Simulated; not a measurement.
## ZrO2 (P2_1/c): Cu_Zr, q = +1

Aim: the structure, spin and electronic states of Cu_Zr in ZrO2 (P2_1/c) with charge +1. The model is a cell of 96 host atoms with 1 Zr taken out and 1 Cu put in.

Program: an electronic-structure code. Level of theory: plane-wave PAW DFT, r2SCAN; relaxation and single points of a defect supercell at fixed charge in a uniform background. Results are calculated unless marked as measured.

### 1. The starting structure

The cell holds 96 atoms: 31 Zr, 64 O and 1 Cu. Cell: a = 10.304 Å, b = 10.454 Å, c = 10.658 Å, α = 90.0°, β = 99.4°, γ = 90.0°. It derives from ZrO2 (space group P2_1/c). Nearest the centre at fractional (0.638, 0.521, 0.605): Cu88 at 0.00 Å, O90 at 2.05 Å, O24 at 2.07 Å, O68 at 2.15 Å, O77 at 2.16 Å, O91 at 2.17 Å, O93 at 2.26 Å, O58 at 2.27 Å. The cell carries charge +1.

Screening for the image-charge correction: ε∞ = principal values (4.99, 5.46, 5.48), ε0 = principal values (17.55, 22.75, 24.92), computed on the host (DFPT, PBEsol, on the r2SCAN cell), and a cell off the functional's own equilibrium shifts the ionic part.

The cell's shortest repeat is 10.3 Å.

The run is spin-polarised, with the moment locked to 4 μB.

### 2. Geometry, r2SCAN

Each atom starts 0.05 Å or so off its site in a random direction. Forces are taken at one point at (¼, ¼, ¼). The cell holds 1 electron fewer than the neutral one, with a uniform background that keeps it neutral on the whole. The moment is locked at 4 μB to get this spin state; other moments, where tried, are runs of their own.

Input file qp1_M4.relax/input.yaml:

```yaml
crystal:
  lattice:
    - [10.30448712, 0.0, 0.00352834]
    - [0.0, 10.45403705, 0.0]
    - [-1.74354127, 0.0, 10.51483505]
  atoms:
    - { symbol: Zr, position: [0.36192815, 0.47894413, 0.39512011] }
    - { symbol: Zr, position: [0.36192815, 0.27105587, 0.14512011] }
[... 7 atom lines left out ...]
    - { symbol: O, position: [0.22480158, 0.37131398, 0.48895345] }
    - { symbol: O, position: [0.4653976, 0.33315554, 0.32798761] }
[... 1 atom line left out ...]
    - { symbol: Zr, position: [0.36192815, 0.47894413, 0.89512011] }
    - { symbol: Zr, position: [0.36192815, 0.27105587, 0.64512011] }
[... 8 atom lines left out ...]
    - { symbol: O, position: [0.4653976, 0.33315554, 0.82798761] }
    - { symbol: O, position: [0.4653976, 0.41684446, 0.57798761] }
[... 4 atom lines left out ...]
    - { symbol: O, position: [0.0346024, 0.58315554, 0.42201239] }
[... 3 atom lines left out ...]
    - { symbol: O, position: [0.27519842, 0.62131398, 0.26104655] }
[... 1 atom line left out ...]
    - { symbol: O, position: [0.4653976, 0.83315554, 0.32798761] }
[... 2 atom lines left out ...]
    - { symbol: Zr, position: [0.36192815, 0.77105587, 0.64512011] }
[... 2 atom lines left out ...]
    - { symbol: O, position: [0.0346024, 0.58315554, 0.92201239] }
    - { symbol: O, position: [0.0346024, 0.66684446, 0.67201239] }
    - { symbol: O, position: [0.27519842, 0.62868602, 0.51104655] }
[... 1 atom line left out ...]
    - { symbol: O, position: [0.27519842, 0.62131398, 0.76104655] }
[... 1 atom line left out ...]
    - { symbol: O, position: [0.4653976, 0.83315554, 0.82798761] }
    - { symbol: O, position: [0.4653976, 0.91684446, 0.57798761] }
    - { symbol: Zr, position: [0.86192815, 0.47894413, 0.39512011] }
[... 1 atom line left out ...]
    - { symbol: Zr, position: [0.63807185, 0.22894413, 0.35487989] }
[... 4 atom lines left out ...]
    - { symbol: O, position: [0.72480158, 0.37868602, 0.23895345] }
[... 1 atom line left out ...]
    - { symbol: O, position: [0.72480158, 0.37131398, 0.48895345] }
[... 2 atom lines left out ...]
    - { symbol: Zr, position: [0.86192815, 0.47894413, 0.89512011] }
    - { symbol: Zr, position: [0.86192815, 0.27105587, 0.64512011] }
    - { symbol: Zr, position: [0.63807185, 0.22894413, 0.85487989] }
[... 2 atom lines left out ...]
    - { symbol: O, position: [0.5346024, 0.16684446, 0.67201239] }
    - { symbol: O, position: [0.77519842, 0.12868602, 0.51104655] }
    - { symbol: O, position: [0.72480158, 0.37868602, 0.73895345] }
    - { symbol: O, position: [0.77519842, 0.12131398, 0.76104655] }
    - { symbol: O, position: [0.72480158, 0.37131398, 0.98895345] }
    - { symbol: O, position: [0.9653976, 0.33315554, 0.82798761] }
    - { symbol: O, position: [0.9653976, 0.41684446, 0.57798761] }
[... 2 atom lines left out ...]
    - { symbol: Zr, position: [0.63807185, 0.72894413, 0.35487989] }
[... 1 atom line left out ...]
    - { symbol: O, position: [0.5346024, 0.58315554, 0.42201239] }
    - { symbol: O, position: [0.5346024, 0.66684446, 0.17201239] }
    - { symbol: O, position: [0.77519842, 0.62868602, 0.01104655] }
[... 1 atom line left out ...]
    - { symbol: O, position: [0.77519842, 0.62131398, 0.26104655] }
    - { symbol: O, position: [0.72480158, 0.87131398, 0.48895345] }
[... 3 atom lines left out ...]
    - { symbol: Zr, position: [0.86192815, 0.77105587, 0.64512011] }
    - { symbol: Zr, position: [0.63807185, 0.72894413, 0.85487989] }
    - { symbol: Cu, position: [0.63807185, 0.52105587, 0.60487989], spin: 4.0 }
    - { symbol: O, position: [0.5346024, 0.58315554, 0.92201239] }
    - { symbol: O, position: [0.5346024, 0.66684446, 0.67201239] }
    - { symbol: O, position: [0.77519842, 0.62868602, 0.51104655] }
    - { symbol: O, position: [0.72480158, 0.87868602, 0.73895345] }
    - { symbol: O, position: [0.77519842, 0.62131398, 0.76104655] }
[... 2 atom lines left out ...]
    - { symbol: O, position: [0.9653976, 0.91684446, 0.57798761] }
  host:
    repeats: [2, 2, 2]
    atoms:
      - { symbol: Zr, position: [0.7238563, 0.95788826, 0.79024022] }
      - { symbol: Zr, position: [0.7238563, 0.54211174, 0.29024022] }
      # ... 10 more atoms of the perfect host
total_charge: 1
basis:
  ecutwfc: 500
  xc_grid: 2
hamiltonian:
  xc: r2scan
  pseudopotentials: { kind: paw, paw: { folder: soft_1 } }
kpoints:
  mp_grid: { grid: [1, 1, 1], shift: [0.25, 0.25, 0.25] }
magnetization:
  spin_polarized: true
  initial_magnetization: 4
  spin_locking: { lock_magnetization: hard }
scf:
  occupations: { method: fixed }
  max_iter: 60
output:
  forces: true
  charged_corrections:
    epsilon: [[5.41, 0.0, 0.17], [0.0, 5.46, 0.0], [0.17, 0.0, 5.06]]
    static_epsilon: [[24.57, 0.0, 1.56], [0.0, 22.75, 0.0], [1.56, 0.0, 17.9]]
    defect_position: [0.638072, 0.521056, 0.60488]
relax:
  f_tol: 0.02
  max_steps: 80
  random_displacement: { amplitude: 0.05, seed: 8538 }
checkpoint:
  write: "../qp1_M4.relax.run"
  compress: false
  write_wavefunctions: true
  write_every: 100000
```

Command:

```bash
> dft run input.yaml --threads 5 --pin off --max-ram 37683MiB --backend cuda --events-out ev --progress --plain --runs-dir out
```

Numbers of over 12 decimals in the logs are rounded to 6 here.

The log of the run:

```text
[... repeated set-up lines and file paths are left out, and long positions are rounded to six places ...]
Warning: This run holds its total moment fixed (magnetization.spin_locking.lock_magnetization: hard) and mixes its density by anderson or broyden (scf.mixing.algorithm, typed or taken by auto). [...]
Engine: dft, x86_64-unknown-linux-gnu
Pseudopotentials: kind: paw
Pseudopotential: Zr, paw, valence charge 12, recommended cutoff 500 eV (meta_gga), soft_1/Zr.paw
Pseudopotential: O, paw, valence charge 6, recommended cutoff 500 eV (meta_gga), soft_1/O.paw
Pseudopotential: Cu, paw, valence charge 19, recommended cutoff 500 eV (meta_gga), soft_1/Cu.paw
Functional definition: r2SCAN
  parameter k0 = 0.174
  parameter k1 = 0.065
  parameter a1 = 4.9479
  exchange = r2scan_x(k0 = k0, k1 = k1, a1 = a1)
  correlation = r2scan_c
device memory: the entry about to start is reckoned to put 9.9 GiB on a device that reports 54.3 GiB free
GPU FFT provider: cuFFT
GPU libraries: cuBLAS 13.8.2, cuFFT 12.4.0, cuSOLVER 12.3.4
Crystal: 96 atoms, lattice volume = 1132.759 Å³
Basis set: ecut = 500 eV, 28759 PW (Γ), exchange–correlation on 160×160×160 points (8 copies of the dense FFT grid, shifted against one another)
Bands: 485, of which v1, the nominal top of the filled ones, is band 387 counted from 1 (386 counted from 0)
Symmetry: 1 space group operations
k-points: 1
Non-local potential: Zr, projectors of the file, l = 0: 3, l = 1: 2, l = 2: 2, l = 3: 1
Non-local potential: O, projectors of the file, l = 0: 2, l = 1: 2, l = 2: 1
Non-local potential: Cu, projectors of the file, l = 0: 3, l = 1: 2, l = 2: 3, l = 3: 1
PAW form: soft (Blöchl's): semilocal exchange-correlation on the pseudo side does not see the compensation charge
PAW frozen core: Zr, regenerated for the run's functional (the file was generated under x = pbe(κ = 0.804, μ = 0.219515), c = pbe(β = 0.066725))
PAW frozen core: O, regenerated for the run's functional (the file was generated under x = pbe(κ = 0.804, μ = 0.219515), c = pbe(β = 0.066725))
PAW frozen core: Cu, regenerated for the run's functional (the file was generated under x = pbe(κ = 0.804, μ = 0.219515), c = pbe(β = 0.066725))
PAW one-centre angular grid: Zr, 590 points (default); XC on 160 Gauss nodes
PAW one-centre angular grid: O, 302 points (default); XC on 160 Gauss nodes
PAW one-centre angular grid: Cu, 590 points (default); XC on 160 Gauss nodes
Initial density: superposition of atomic densities (chi_scale 0.1, normalization cell, long waves kept (reshape's long-wave potential 0.20 eV rms))
Starting moments: Σ|m| = 4 μB on 1 of 96 sites
Initial wavefunctions: pseudopotential atomic-orbital guess
GPU buffer pool allocated for 512000 grid points (all kernels)
GPU transforms: local potential: pruned to the plane-wave sphere, on 75×80×80; band sums: pruned to the plane-wave sphere, on 80×80×80
Functional: x = r2scan, c = r2scan; τ floored in thin density (d = 2e-4 eV/Å³)
SCF iter   1: F=—  HF=-173260.050149 eV  |F-HF|=—  |Δ(HF+E_count)|=         —  Δρ=5.71e-2 (↑5.71e-2 ↓5.54e-2)  dr2=1.56e2  dr2_τ=2.38e0  dr2_m=3.36e-1  M=4.000 μB ∫|m|=4.032 μB  β_m=1.20  ethr=3.10e-3  ⟨swp⟩=5.0  Hψ=2683  notcnv=0  defer=184
preconditioner: auto → Resta (q_TF=auto, 2.561 Å⁻¹)  ε∞=5.2  [insulator: Δε(μ)=0.042 eV  Ē_g=12.222 eV  n_scr=316 (ndim 8)  ℏωp=25.1 eV  f_vac=0.000  ε∞_Penn≈5.2]
spin=Collinear: Resta preconditioning applied to the charge; magnetization (m = ρ↑ − ρ↓) channel mixes plain (no charge-response kernel on spin).
SCF iter   2: F=—  HF=-173257.181400 eV  |F-HF|=—  |Δ(HF+E_count)|=    2.87e0  Δρ=9.52e-2 (↑3.34e-2 ↓9.52e-2)  dr2=5.63e1  dr2_τ=5.88e-1  dr2_m=3.53e1  M=4.000 μB ∫|m|=4.082 μB  β_m=1.20  ethr=3.10e-3  ⟨swp⟩=4.0  Hψ=2417  notcnv=0  defer=188  κ⁻¹=1.0e0(r=1)
SCF iter   3: F=—  HF=-173245.626082 eV  |F-HF|=—  |Δ(HF+E_count)|=    1.16e1  Δρ=2.43e-2 (↑2.01e-2 ↓2.43e-2)  dr2=1.81e1  dr2_τ=2.31e-1  dr2_m=2.86e-1  M=4.000 μB ∫|m|=4.314 μB  β_m=1.20  ethr=3.10e-3  ⟨swp⟩=3.0  Hψ=2021  notcnv=0  defer=190  κ⁻¹=5.7e-2(r=2)
SCF iter   4: F=—  HF=-173251.842438 eV  |F-HF|=—  |Δ(HF+E_count)|=    6.22e0  Δρ=2.08e-2 (↑1.41e-2 ↓2.08e-2)  dr2=1.06e1  dr2_τ=1.20e-1  dr2_m=7.76e-1  M=4.000 μB ∫|m|=4.582 μB  β_m=1.20  ethr=2.34e-3  ⟨swp⟩=2.0  Hψ=1818  notcnv=0  defer=190  κ⁻¹=1.1e-2(r=3)
SCF iter   5: F=—  HF=-173255.247126 eV  |F-HF|=—  |Δ(HF+E_count)|=    3.40e0  Δρ=1.80e-2 (↑8.14e-3 ↓1.80e-2)  dr2=6.19e0  dr2_τ=6.83e-2  dr2_m=6.88e-1  M=4.000 μB ∫|m|=4.679 μB  β_m=1.20  ethr=1.37e-3  ⟨swp⟩=2.0  Hψ=1688  notcnv=0  defer=189  κ⁻¹=7.9e-3(r=4)
SCF iter   6: F=—  HF=-173255.377679 eV  |F-HF|=—  |Δ(HF+E_count)|=   1.31e-1  Δρ=1.06e-2 (↑6.82e-3 ↓1.06e-2)  dr2=2.51e0  dr2_τ=3.05e-2  dr2_m=1.70e-1  M=4.000 μB ∫|m|=4.615 μB  β_m=1.20  ethr=7.99e-4  ⟨swp⟩=1.5  Hψ=1040  notcnv=0  defer=190  κ⁻¹=2.5e-3(r=5)
SCF iter   7: F=—  HF=-173255.978262 eV  |F-HF|=—  |Δ(HF+E_count)|=   6.01e-1  Δρ=7.44e-3 (↑3.07e-3 ↓7.44e-3)  dr2=1.08e0  dr2_τ=1.73e-2  dr2_m=1.28e-1  M=4.000 μB ∫|m|=4.666 μB  β_m=1.20  ethr=3.25e-4  ⟨swp⟩=2.0  Hψ=1561  notcnv=0  defer=192  κ⁻¹=8.8e-4(r=6)
SCF iter   8: F=—  HF=-173255.946698 eV  |F-HF|=—  |Δ(HF+E_count)|=   3.16e-2  Δρ=3.54e-3 (↑2.15e-3 ↓3.54e-3)  dr2=2.88e-1  dr2_τ=3.29e-3  dr2_m=3.04e-2  M=4.000 μB ∫|m|=4.635 μB  β_m=1.20  ethr=1.39e-4  ⟨swp⟩=2.0  Hψ=1172  notcnv=0  defer=192  κ⁻¹=6.5e-4(r=7)
SCF iter   9: F=—  HF=-173255.942028 eV  |F-HF|=—  |Δ(HF+E_count)|=   4.67e-3  Δρ=3.18e-3 (↑1.31e-3 ↓3.18e-3)  dr2=2.66e-1  dr2_τ=3.71e-3  dr2_m=2.31e-2  M=4.000 μB ∫|m|=4.642 μB  β_m=1.20  ethr=3.72e-5  ⟨swp⟩=2.0  Hψ=984  notcnv=0  defer=192  κ⁻¹=9.3e-5(r=8)
SCF iter  10: F=—  HF=-173255.949044 eV  |F-HF|=—  |Δ(HF+E_count)|=   7.02e-3  Δρ=2.19e-3 (↑1.12e-3 ↓2.19e-3)  dr2=1.11e-1  dr2_τ=1.70e-3  dr2_m=9.19e-3  M=4.000 μB ∫|m|=4.645 μB  β_m=1.20  ethr=3.44e-5  ⟨swp⟩=2.0  Hψ=1047  notcnv=0  defer=192  κ⁻¹=2.8e-4(r=8)
SCF iter  11: F=—  HF=-173255.971642 eV  |F-HF|=—  |Δ(HF+E_count)|=   2.26e-2  Δρ=2.67e-3 (↑6.94e-4 ↓2.67e-3)  dr2=1.15e-1  dr2_τ=1.91e-3  dr2_m=1.70e-2  M=4.000 μB ∫|m|=4.644 μB  β_m=1.20  ethr=1.43e-5  ⟨swp⟩=2.0  Hψ=1433  notcnv=0  defer=192  κ⁻¹=7.0e-4(r=8)
SCF iter  12: F=—  HF=-173255.974103 eV  |F-HF|=—  |Δ(HF+E_count)|=   2.46e-3  Δρ=1.44e-3 (↑5.58e-4 ↓1.44e-3)  dr2=2.99e-2  dr2_τ=3.16e-4  dr2_m=3.70e-3  M=4.000 μB ∫|m|=4.635 μB  β_m=1.20  ethr=1.43e-5  ⟨swp⟩=2.0  Hψ=1010  notcnv=0  defer=192  κ⁻¹=1.5e-4(r=8)
[...]
SCF iter   2: F=—  HF=-173258.186014 eV  |F-HF|=—  |Δ(HF+E_count)|=   1.75e-3  Δρ=1.04e-4 (↑8.10e-5 ↓1.04e-4)  dr2=1.01e-4  dr2_τ=2.26e-6  dr2_m=3.64e-5  M=4.000 μB ∫|m|=4.518 μB  β_m=1.20  ethr=2.70e-8  ⟨swp⟩=2.0  Hψ=1814  notcnv=0  defer=186  κ⁻¹=1.0e0(r=1)
SCF iter   3: F=—  HF=-173258.187547 eV  |F-HF|=—  |Δ(HF+E_count)|=   1.53e-3  Δρ=5.50e-5 (↑5.50e-5 ↓5.24e-5)  dr2=5.17e-5  dr2_τ=1.19e-6  dr2_m=6.24e-7  M=4.000 μB ∫|m|=4.518 μB  β_m=1.20  ethr=1.31e-8  ⟨swp⟩=2.0  Hψ=1143  notcnv=0  defer=184  κ⁻¹=1.6e-2(r=2)
SCF iter   4: F=—  HF=-173258.187557 eV  |F-HF|=—  |Δ(HF+E_count)|=   1.01e-5  Δρ=3.29e-5 (↑3.10e-5 ↓3.29e-5)  dr2=1.90e-5  dr2_τ=4.28e-7  dr2_m=1.57e-7  M=4.000 μB ∫|m|=4.518 μB  β_m=1.20  ethr=6.68e-9  ⟨swp⟩=2.0  Hψ=1143  notcnv=0  defer=184  κ⁻¹=3.8e-3(r=3)
SCF iter   5: F=—  HF=-173258.187564 eV  |F-HF|=—  |Δ(HF+E_count)|=   7.10e-6  Δρ=9.34e-6 (↑9.34e-6 ↓9.19e-6)  dr2=2.30e-6  dr2_τ=5.34e-8  dr2_m=5.71e-8  M=4.000 μB ∫|m|=4.518 μB  β_m=1.20  ethr=2.46e-9  ⟨swp⟩=2.0  Hψ=1559  notcnv=0  defer=184  κ⁻¹=7.6e-4(r=4)
SCF iter   6: F=—  HF=-173258.187565 eV  |F-HF|=—  |Δ(HF+E_count)|=   9.64e-7  Δρ=5.14e-6 (↑4.71e-6 ↓5.14e-6)  dr2=8.49e-7  dr2_τ=1.14e-8  dr2_m=1.35e-8  M=4.000 μB ∫|m|=4.519 μB  β_m=1.20  ethr=2.97e-10  ⟨swp⟩=2.0  Hψ=1557  notcnv=0  defer=184  κ⁻¹=1.1e-4(r=5)
SCF iter   7: F=—  HF=-173258.187565 eV  |F-HF|=—  |Δ(HF+E_count)|=   1.79e-7  Δρ=3.55e-6 (↑2.97e-6 ↓3.55e-6)  dr2=2.61e-7  dr2_τ=5.12e-9  dr2_m=1.31e-8  M=4.000 μB ∫|m|=4.519 μB  β_m=1.20  ethr=1.10e-10  ⟨swp⟩=2.0  Hψ=1400  notcnv=0  defer=184  κ⁻¹=5.9e-5(r=6)
SCF iter   8: F=-173258.187566 eV  HF=-173258.187566 eV  |F-HF|=2.05e-8  |Δ(HF+E_count)|=   8.91e-8  Δρ=1.98e-6 (↑1.60e-6 ↓1.98e-6)  dr2=6.94e-8  dr2_τ=1.53e-9  dr2_m=3.93e-9  M=4.000 μB ∫|m|=4.519 μB  ethr=1.29e-11  ⟨swp⟩=3.0  Hψ=2526  notcnv=0
SCF 13 converged in 8 iterations: F = -173258.187566 eV  dr2 = 6.94e-8
relax step  13: F+E_penalty+E_count = -173258.18756556 eV  Δ(F+E_penalty+E_count) = -4.588e-4 eV  max|allowed force component| = 1.800e-2 eV/Å  Δτ_max = 0.0036 Å  (8 SCF iters, accepted)
NSCF: frozen V_eff on 1 k-points
the band table was solved once a step of the walk had ended and its energy, with any forces and stress, was formed, with the checks that follow a solve (4959 applications of the Hamiltonian). They found nothing against the state; [...]
iter 1 solved again at ethr=8.96e-12 eV; its pass at ethr=3.10e-3 eV (dr2=6.94e-8 eV) is discarded
SCF iter   1: F=—  HF=-173258.187566 eV  |F-HF|=—  |Δ(HF+E_count)|=         —  Δρ=1.98e-6 (↑1.60e-6 ↓1.98e-6)  dr2=6.95e-8  dr2_τ=1.53e-9  dr2_m=3.93e-9  M=4.000 μB ∫|m|=4.519 μB  β_m=1.20  ethr=8.96e-12  ⟨swp⟩=2.0  Hψ=3466  notcnv=0
SCF iter   2: F=-173258.187566 eV  HF=-173258.187566 eV  |F-HF|=2.13e-8  |Δ(HF+E_count)|=   1.69e-8  Δρ=1.27e-6 (↑1.18e-6 ↓1.27e-6)  dr2=3.24e-8  dr2_τ=5.97e-10  dr2_m=3.20e-10  M=4.000 μB ∫|m|=4.519 μB  ethr=8.96e-12  ⟨swp⟩=3.0  Hψ=2336  notcnv=0
SCF 14 converged in 2 iterations: F = -173258.187566 eV  dr2 = 3.24e-8
NSCF: frozen V_eff on 1 k-points
the band table was solved once a step of the walk had ended and its energy, with any forces and stress, was formed, with the checks that follow a solve (3476 applications of the Hamiltonian). They found nothing against the state; [...]
SCF converged after 2 iterations
Stability not checked: this state was not tested for a lower state beside it, because the mixer in use, unlike msr1, does not test its closes by its own steps (another_mixer; see scf.mixing.algorithm and scf.lower_state_search)
Magnetization: 4.0000 μB (389.0000 up, 385.0000 down)
Absolute magnetization: 4.5185 μB (∫|ρ↑−ρ↓|, with the PAW one-centre terms)
Spin contamination: 0.0236 ħ² per cell (⟨S²⟩ above its minimum at these occupations)
Per-site moments (μB) at R_I (Å): [(-0.00261715, 0.846393), (-0.000252229, 0.852519), (0.000190197, 0.846223), [... 93 left out ...]
Free energy (F): -173258.187566 eV
Harris-Foulkes:  -173258.187566 eV  (|F-HF|=2.13e-8)
Internal energy: -173258.187566 eV  (E = F + TS)
E sigma→0 (E₀):  -173258.187566 eV
Fermi energy:    9.790973 (↑ 9.790973, ↓ 9.781219) eV
--- Per-component energies (eV) ---
  E_band       = -4148.174510
  E_kinetic    = 20936.244947
  E_local      = -45605.956589  (includes V_loc(G=0)·N_el)
  E_nonlocal   = 6402.185198
  E_hartree    = 16428.226035
  E_xc         = -9281.763680
  E_vxc        = -12976.660562  (∫ρ·V_xc dr)
  E_paw        = -104745.036777  (= ΣΔE_a)
  E_vpaw       = -6554.340633  (= ΣTr[D̂ρ^β])
  E_aug_tail   = 0.017390  (compensation charges beyond the density's cutoff)
  E_vtau       = 793.885108  (kinetic-family band-sum trace: ∫τ·v_τ [+ j·A + Jᵃ·Aᵃ] dr)
  E_ewald      = -57384.651754
  E_core_change = -7.452335  (= ΣΔE_core)
  E_smearing   = -0.000000  (= −TS)
  E_closure    = 0.000000  (closes the sum)
  E_deformation_potential = 19.907842  (in the stress; not in F)
  Σ components = -173258.187566   (vs F -173258.187566, Δ=0.00e0)
--- Forces (eV/Å), atoms counted from 1 ---
  atom   1  Zr     0.00446433     0.00111810     0.00180446
  atom   2  Zr     0.00257686     0.00217769    -0.00438979
  [... 21 atoms left out ...]
  atom  24  O     -0.00748872    -0.01221413    -0.00804695
  [... 33 atoms left out ...]
  atom  58  O     -0.00279083     0.00315039    -0.00163272
  [... 9 atoms left out ...]
  atom  68  O     -0.00149301     0.00588327    -0.00940841
  [... 8 atoms left out ...]
  atom  77  O      0.00066362     0.01107965     0.00400593
  [... 9 atoms left out ...]
  atom  87  Zr     0.00382123     0.00430076     0.00553065
  atom  88  Cu    -0.00641632    -0.00529556     0.00949627
  [... 1 atom left out ...]
  atom  90  O      0.00447371    -0.00307010    -0.00085346
  atom  91  O      0.00047306     0.00004785    -0.00270687
  [... 1 atom left out ...]
  atom  93  O     -0.00098613     0.00465372    -0.00043119
  [... 3 atoms left out ...]
  max |Σ_I F_I| component: 9.61e-4 eV/Å
--- Charged-cell corrections in eV (Makov–Payne, q = +1.000 e, ε = [[24.570, 0.000, 1.560], [0.000, 22.750, 0.000], [1.560, 0.000, 17.900]]) ---
  F (periodic)     = -173258.187566  (uncorrected; the corrections below are reported, never added to it)
  E_corr1          = +0.090423  (monopole, q²α_M/2ε̄L, of the cell on which ε is isotropic)
  F Makov-Payne    = -173258.097143  (F + E_corr1; no measured alignment; for a localised charge, not one spread in a band: unchecked)
  no potential alignment in this run, which stands beside a crystal: run the host's input off dft write-host-input, and read the two finished runs by dft place-levels (neither reads a slab, a wire or a sheet, whose cell leaves a vacuum)
--- Band table (eV) ---
  k-point 0 ↑: bands = ["-108.0199", "-63.8799", "-63.7670", "-63.6636", [... 477 left out ...] "17.3636", "17.4145", "17.4636", "17.4949"]
  k-point 0 ↓: bands = ["-106.1150", "-61.9590", "-61.9256", "-61.9170", [... 477 left out ...] "17.3879", "17.4243", "17.4915", "17.5133"]
--- Relaxed structure (13 steps of the walk, 11 accepted, 0 SCFs on fresh bases) ---
  F+E_penalty+E_count = -173258.18756556 eV   max|allowed force component| = 1.800e-2 eV/Å
  atoms:
    - { symbol: Zr, position: [0.360895, 0.478102, 0.394824] }
    - { symbol: Zr, position: [0.361298, 0.270678, 0.144164] }
    [... 21 atoms left out ...]
    - { symbol: O, position: [0.464173, 0.416989, 0.576034] }
    [... 33 atoms left out ...]
    - { symbol: O, position: [0.719974, 0.371306, 0.489887] }
    [... 9 atoms left out ...]
    - { symbol: O, position: [0.727275, 0.394971, 0.737726] }
    [... 8 atoms left out ...]
    - { symbol: O, position: [0.533789, 0.583942, 0.422738] }
    [... 9 atoms left out ...]
    - { symbol: Zr, position: [0.641514, 0.732465, 0.861882] }
    - { symbol: Cu, position: [0.629520, 0.505135, 0.579831] }
    [... 1 atom left out ...]
    - { symbol: O, position: [0.548682, 0.647873, 0.671359] }
    - { symbol: O, position: [0.772155, 0.624986, 0.519216] }
    [... 1 atom left out ...]
    - { symbol: O, position: [0.796344, 0.637316, 0.778458] }
    [... 3 atoms left out ...]
```

It took 35 s on 1 × NVIDIA H100 80GB HBM3 with 5 threads of AMD EPYC 7R13 (Zen 3), shared host; peak memory 3.2 GiB; 71 s of CPU time.

(Continued in part 2 of 2.)

[Logs are printed without paths, hosts, clocks, repeated set-up lines and the standing remarks that a program may print on its own settings, such as how far it seeks lower states.]

[Hosts, paths, dates, database ids (printed as entryN), source tags and the programs' standing remarks are cut or masked in the printed files.]

[A defect's name tells the site on which it was built; relaxed atoms can leave that site.]

[For some hosts the program warned that the k-mesh of the response run may be too coarse for force constants and the static dielectric constant; such warnings are not shown here.]
